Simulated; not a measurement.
# Pulling apart: 4,4'-bipyridine, between Au (111) faces with adatoms, part 6 of 6

When does the contact break, and what does it conduct before?

The experiment to be reproduced. Break junctions of 4,4'-bipyridine on gold show two conductance states, at 1.6 × 10⁻⁴ and 6 × 10⁻⁴ G0 (Quek et al., Nat. Nanotechnol. (2009), arXiv:0901.1139).

DFT PBE, plane waves, PAW; relaxation of a junction, electrodes held but for their tips (the session's first sound run).

So far, conductance of the junction (G₀): step 3 (the open system, displacement -1.2 Å) 0.0370; step 5 (displacement -0.6 Å) 0.0414; step 7 (displacement 0 Å) 0.0209; step 9 (displacement 0.5 Å) 0.00534; step 11 (displacement 1 Å) 3.5e-4.

### Step 14. Transmission between the leads, displacement 1.6 Å

This step: DFT PBE, plane waves, PAW; transmission of a junction between electrodes.

The transmission is computed for this geometry in the same way.

File input.yaml:

```yaml
crystal:
  lattice:
    - [8.8246926292, 0.0, 0.0]
    - [4.4123463146, 7.6424079975, 0.0]
    - [0.0, 0.0, 27.212271734]
  atoms:
    - { symbol: Au, position: [0.833333333, 0.833333333, 0.0] }
    - { symbol: Au, position: [0.833333333, 0.166666667, 0.0] }
    - { symbol: Au, position: [0.833333333, 0.5, 0.0] }
    - { symbol: Au, position: [0.166666667, 0.833333333, 0.0] }
    - { symbol: Au, position: [0.166666667, 0.166666667, 0.0] }
    - { symbol: Au, position: [0.166666667, 0.5, 0.0] }
    - { symbol: Au, position: [0.5, 0.833333333, 0.0] }
    - { symbol: Au, position: [0.5, 0.166666667, 0.0] }
    - { symbol: Au, position: [0.5, 0.5, 0.0] }
    - { symbol: Au, position: [0.944444444, 0.944444444, 0.08826081] }
    - { symbol: Au, position: [0.944444444, 0.277777778, 0.08826081] }
    - { symbol: Au, position: [0.944444444, 0.611111111, 0.08826081] }
    - { symbol: Au, position: [0.277777778, 0.944444444, 0.08826081] }
    - { symbol: Au, position: [0.277777778, 0.277777778, 0.08826081] }
    - { symbol: Au, position: [0.277777778, 0.611111111, 0.08826081] }
    - { symbol: Au, position: [0.611111111, 0.944444444, 0.08826081] }
    - { symbol: Au, position: [0.611111111, 0.277777778, 0.08826081] }
    - { symbol: Au, position: [0.611111111, 0.611111111, 0.08826081] }
    - { symbol: Au, position: [0.055555556, 0.055555556, 0.176521617] }
    - { symbol: Au, position: [0.055555556, 0.388888889, 0.176521617] }
    - { symbol: Au, position: [0.055555556, 0.722222222, 0.176521617] }
    - { symbol: Au, position: [0.388888889, 0.055555556, 0.176521617] }
    - { symbol: Au, position: [0.388888889, 0.388888889, 0.176521617] }
    - { symbol: Au, position: [0.388888889, 0.722222222, 0.176521617] }
    - { symbol: Au, position: [0.722222222, 0.055555556, 0.176521617] }
    - { symbol: Au, position: [0.722222222, 0.388888889, 0.176521617] }
    - { symbol: Au, position: [0.722222222, 0.722222222, 0.176521617] }
    - { symbol: Au, position: [0.4974185297, 0.5006755794, 0.2567552999] }
    - { symbol: "N", position: [0.4988706207, 0.5006871437, 0.3366303297] }
    - { symbol: C, position: [0.3493245602, 0.5927256731, 0.3625058752] }
    - { symbol: C, position: [0.3447188986, 0.5956623667, 0.4134547357] }
    - { symbol: C, position: [0.4995898783, 0.5002484741, 0.4408077371] }
    - { symbol: C, position: [0.654095716, 0.4051001804, 0.413279001] }
    - { symbol: C, position: [0.648784412, 0.4084646892, 0.3623312686] }
    - { symbol: C, position: [0.4999033027, 0.5000420514, 0.4950909185] }
    - { symbol: C, position: [0.6495449277, 0.4644302829, 0.5222802907] }
    - { symbol: C, position: [0.6431264085, 0.4658362699, 0.5734799148] }
    - { symbol: "N", position: [0.5004084654, 0.4998035427, 0.5994732112] }
    - { symbol: C, position: [0.3574409934, 0.5338724907, 0.5735911475] }
    - { symbol: C, position: [0.350534614, 0.5355031355, 0.5223975165] }
    - { symbol: H, position: [0.2302141626, 0.6666366144, 0.3409639224] }
    - { symbol: H, position: [0.2193238813, 0.6756827343, 0.4316289799] }
    - { symbol: H, position: [0.7797487316, 0.3249588834, 0.4313134027] }
    - { symbol: H, position: [0.7675827083, 0.3347789336, 0.3406486958] }
    - { symbol: H, position: [0.7700811225, 0.4388997535, 0.5040631235] }
    - { symbol: H, position: [0.7588148778, 0.4387933824, 0.5948769905] }
    - { symbol: H, position: [0.2419573083, 0.5608245394, 0.5950774117] }
    - { symbol: H, position: [0.2298203759, 0.5611169145, 0.504275067] }
    - { symbol: Au, position: [0.4999678382, 0.4999377619, 0.744204302] }
    - { symbol: Au, position: [0.277777778, 0.277777778, 0.823478383] }
    - { symbol: Au, position: [0.277777778, 0.611111111, 0.823478383] }
    - { symbol: Au, position: [0.277777778, 0.944444444, 0.823478383] }
    - { symbol: Au, position: [0.611111111, 0.277777778, 0.823478383] }
    - { symbol: Au, position: [0.611111111, 0.611111111, 0.823478383] }
    - { symbol: Au, position: [0.611111111, 0.944444444, 0.823478383] }
    - { symbol: Au, position: [0.944444444, 0.277777778, 0.823478383] }
    - { symbol: Au, position: [0.944444444, 0.611111111, 0.823478383] }
    - { symbol: Au, position: [0.944444444, 0.944444444, 0.823478383] }
    - { symbol: Au, position: [0.388888889, 0.388888889, 0.91173919] }
    - { symbol: Au, position: [0.388888889, 0.722222222, 0.91173919] }
    - { symbol: Au, position: [0.388888889, 0.055555556, 0.91173919] }
    - { symbol: Au, position: [0.722222222, 0.388888889, 0.91173919] }
    - { symbol: Au, position: [0.722222222, 0.722222222, 0.91173919] }
    - { symbol: Au, position: [0.722222222, 0.055555556, 0.91173919] }
    - { symbol: Au, position: [0.055555556, 0.388888889, 0.91173919] }
    - { symbol: Au, position: [0.055555556, 0.722222222, 0.91173919] }
    - { symbol: Au, position: [0.055555556, 0.055555556, 0.91173919] }
kpoints:
  mp_grid: { grid: [4, 4, 1] }
scf:
  occupations: { method: fermi_dirac, width: 0.1 }
hamiltonian:
  xc: pbe
output:
  transmission:
    leads: [[58, 8]]
    e_range: [-0.42, 0.42]
    de: 0.035
    kmesh: [4, 4]
  write_potential: true
  write_density: true
  volumetric_format: npy
```

On the command line:

```bash
> dft run input.yaml --threads 16 --pin off --max-ram 61440MiB --backend cuda --events-out ev --progress --plain --runs-dir out --max-vram 78GiB
```

Numbers of over 12 decimals in the logs are rounded to 6 here.

Log:

```text
[...]
Crystal: 67 atoms, lattice volume = 1835.247 Å³
Basis set: ecut = 420 eV, 35869 PW (Γ)
Bands: 571, of which v1, the nominal top of the filled ones, is band 476 counted from 1 (475 counted from 0)
Symmetry: 1 space group operations
[...]
k-points: 10 of 16 (time reversal used)
[...]
transmission: 360 of 400 steps passed
[...]
SCF converged after 13 iterations
[...]
--- Transmission ---
  basis      : 595 plane waves across, 40 finite elements along
  points     : 10, standing for a mesh of 4 x 4
  on the GPU : 10 of these points
[...]
filled         : 46.3 meV under the level at which it is neutral
    channels       : 7.687500e0 a spin
[...]
junction   : crystal 0 to crystal 0, 0.50 to 25.31 Å
    transmission   : 4.540685e-5 a spin
[...]
resistance     : 1.8060e2 Ω µm² beyond half of each lead's own
```

It took 2.8 min on 1 × NVIDIA GB200 with 16 threads of Arm Neoverse V2, shared host; peak memory 9.2 GiB.

The conductance is 4.8e-5 G₀. The conductance is 0.14 times that of the last run that gave one. The lead's Hamiltonian steps by 39.8 meV, which the program calls too much for a lead. The largest term of the program's error estimate is over 1000 %, from band edges of the leads and from resonances.

### Step 15. Comparing the runs

Times are for 1 × NVIDIA GB200 with 16 threads of Arm Neoverse V2, shared host. The series side by side:

| no. | displacement (Å) | conductance at 300 K (G₀) | time | memory (GiB) |
| --- | --- | --- | --- | --- |
| 1 | -1.2 | 0.03699 | 2.8 min | 9.9 |
| 2 | -0.6 | 0.04140 | 2.7 min | 9.5 |
| 3 | 0 | 0.02091 | 2.4 min | 10.0 |
| 4 | 0.5 | 0.005343 | 2.9 min | 10 |
| 5 | 1 | 3.55e-4 | 3 min | 9.7 |
| 6 | 1.6 | 4.82e-5 | 2.8 min | 9.2 |

The runs together. Transmission against energy, zero at the Fermi level:

| energy (eV) | -1.2 | -0.6 | 0 | 0.5 | 1 | 1.6 |
| --- | --- | --- | --- | --- | --- | --- |
| -0.420 | 0.00423 | 0.00434 | 0.00172 | 5.8e-4 | 1.2e-4 | 2.4e-5 |
| -0.350 | 0.00343 | 0.00415 | 0.00196 | 6.7e-4 | 1.2e-4 | 2.3e-5 |
| -0.315 | 0.00384 | 0.00440 | 0.00209 | 7.0e-4 | 1.2e-4 | 2.3e-5 |
| -0.245 | 0.00491 | 0.00570 | 0.00296 | 9.7e-4 | 1.4e-4 | 2.6e-5 |
| -0.175 | 0.00636 | 0.00813 | 0.00430 | 0.00142 | 2.0e-4 | 3.4e-5 |
| -0.105 | 0.0117 | 0.0131 | 0.00658 | 0.00194 | 2.1e-4 | 3.4e-5 |
| -0.070 | 0.0160 | 0.0176 | 0.00875 | 0.00260 | 2.5e-4 | 4.0e-5 |
| 0.000 | 0.0289 | 0.0299 | 0.0142 | 0.00400 | 3.2e-4 | 4.5e-5 |
| 0.070 | 0.0693 | 0.0777 | 0.0378 | 0.00881 | 5.0e-4 | 6.2e-5 |
| 0.105 | 0.120 | 0.144 | 0.0744 | 0.0155 | 6.9e-4 | 7.8e-5 |
| 0.175 | 0.539 | 0.763 | 0.648 | 0.0960 | 0.00143 | 1.3e-4 |
| 0.210 | 0.930 | 0.853 | 0.725 | 0.689 | 0.00254 | 1.9e-4 |
| 0.245 | 0.661 | 0.446 | 0.225 | 0.297 | 0.00562 | 3.2e-4 |
| 0.315 | 0.417 | 0.171 | 0.0477 | 0.0256 | 0.114 | 0.00170 |
| 0.350 | 0.0915 | 0.0586 | 0.0284 | 0.0129 | 0.0251 | 0.00927 |
| 0.420 | 0.0245 | 0.0247 | 0.0145 | 0.00629 | 0.00304 | 0.00138 |

### Step 16. What came out

- conductance at -1.2 Å: 0.0370 G₀
- conductance at -0.6 Å: 0.0414 G₀
- conductance at 0 Å: 0.0209 G₀
- conductance at 0.5 Å: 0.00534 G₀
- conductance at 1.0 Å: 3.5e-4 G₀
- conductance at 1.6 Å: 4.8e-5 G₀
- largest mean force between two steps, from the relaxed energies: 0.83 nN
- conductance, measured: 1.6e-4 to 6.0e-4 G₀ (Quek et al., Nat. Nanotechnol. (2009), arXiv:0901.1139)

The computed conductance of 0.037 G₀ stands against 1.6e-4 to 6.0e-4 G₀ measured, 62 times the nearest measured value. One ideal geometry is set against a histogram over many junctions. Along the trace the conductance goes from 0.0370 G₀ to 4.8e-5 G₀, with a maximum of 0.0414 G₀ on the way. The mean force, from the relaxations' energies at zero smearing, peaks at 0.83 nN between 0.5 and 1 Å and falls to 0.24 nN by the last step, so the contact gives way after its peak and the current then tunnels. Only 22 atoms are free. On the relaxations' thin mesh such forces are good to some tenths of a nN. Each step is relaxed from the one before without thermal motion; a real trace also samples thermal rearrangements. Transport is coherent and elastic here: the atoms are frozen, so scattering by vibrations plays no part. The free region is short: held atoms still bear up to 0.5 eV/Å after a relaxation. Spin-orbit coupling is left out, which matters for the bands of heavy atoms. In 6 runs the program finds the step of the lead's Hamiltonian too large, so longer leads may change the transmission. One term of the program's error estimate for a conductance, of a junction or of the perfect wire, exceeds 1000 % in this session. A cell with an odd number of electrons ran without spin; a level of the scatterer near the Fermi level could split if spin were allowed.

[Logs are printed without paths, hosts, clocks, repeated set-up lines and the standing remarks that a program may print on its own settings, such as how far it seeks lower states.]

[Hosts, paths, dates, database ids (printed as entryN), source tags and the programs' standing remarks are cut or masked in the printed files.]
